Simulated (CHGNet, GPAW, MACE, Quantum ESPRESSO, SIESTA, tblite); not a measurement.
## Finding the fault: SIESTA, LaC2 with scattered vacancies (105 atoms)

Program: SIESTA 5.4.2, a calculation on a cell of 35 La and 70 C, 17.4 Å³ an atom.

Contents of input.fdf:

```
SystemLabel cell
NumberOfAtoms 105
NumberOfSpecies 2
%block ChemicalSpeciesLabel
  1 57 La
  2 6 C
%endblock ChemicalSpeciesLabel
LatticeConstant 1.0 Ang
%block LatticeVectors
  11.80200 0.00000 0.00000
  0.00000 11.80200 0.00000
  0.00000 0.00000 13.14400
%endblock LatticeVectors
PAO.BasisSize QZ3P
PAO.EnergyShift 0.01 Ry
XC.Functional GGA
XC.Authors PBE
MeshCutoff 300 Ry
%block kgrid_Monkhorst_Pack
  1 0 0 0.0
  0 1 0 0.0
  0 0 1 0.0
%endblock kgrid_Monkhorst_Pack
SolutionMethod diagon
OccupationFunction FD
ElectronicTemperature 580 K
SCF.Mixer.Method Pulay
SCF.Mixer.Weight 0.05
SCF.Mixer.History 8
SCF.Mix Hamiltonian
MaxSCFIterations 60
SCF.DM.Tolerance 1e-04
SCF.H.Tolerance 1.0e-3 eV
WriteForces T
Write.HirshfeldPop T
Write.VoronoiPop T
Write.DM F
Write.H F
XML.Write F
AtomicCoordinatesFormat Fractional
%block AtomicCoordinatesAndAtomicSpecies
  0.00162 0.00128 0.99856 1
  0.17071 0.16917 0.24982 1
  0.99867 0.99958 0.20267 2
  0.99916 0.99904 0.30038 2
  0.16683 0.16930 0.45013 2
  0.16679 0.17093 0.04973 2
  0.00004 0.99851 0.50054 1
  0.16392 0.16845 0.74932 1
  0.00025 0.99857 0.70180 2
  0.00152 0.00313 0.80062 2
[... 91 atom lines left out ...]
  0.66556 0.66410 0.70126 2
  0.66398 0.66386 0.79743 2
  0.83353 0.83417 0.95207 2
  0.83220 0.82912 0.54676 2
%endblock AtomicCoordinatesAndAtomicSpecies
```

Command:

```sh
OMP_NUM_THREADS=1 mpirun -np 4 siesta < input.fdf > output.txt
```

The program printed:

```text
Version         : 5.4.2
reinit: System Name:
reinit: System Label: cell
initatom: Reading input for the pseudopotentials and atomic orbitals ----------
Species number:   1 Atomic number:   57 Label: La
Species number:   2 Atomic number:    6 Label: C
size_name: Incorrect basis-size option specified, active options are:
  SZ or MINIMAL
  SZP, SZSP, SZ1P, SZP1
  DZ
  DZP, DZSP, DZP1, DZ1P or STANDARD
  DZDP, DZP2, DZ2P
  TZ
  TZP, TZSP, TZP1, TZ1P
  TZDP, TZP2, TZ2P
  TZTP, TZP3, TZ3P
stopping program
stopping program
Stopping Program from Node:    0
Stopping Program from Node:    0
```

Elapsed: 0.49 s, on 4 MPI ranks of Arm Neoverse V2, shared host; peak memory 0.31 GiB.

Banners, paths, timers and routine set-up lines are dropped from the logs unmarked, and long logs keep their key lines alone; longer cuts are marked.

**Question.** Which part of the input is at fault, and how is it mended?

An unknown basis size: basis QZ3P. The sound run has basis DZP.

The program stopped at the start.

[Also dropped from logs without a mark: logging warnings of Python, and SIESTA's first energy breakdown and zero terms.]

[Logs are printed without paths, hosts, clocks, repeated set-up lines and the standing remarks that a program may print on its own settings, such as how far it seeks lower states.]

[Hosts, paths, dates, database ids (printed as entryN), source tags and the programs' standing remarks are cut or masked in the printed files.]

[This study's Quantum ESPRESSO runs used version 7.5.]
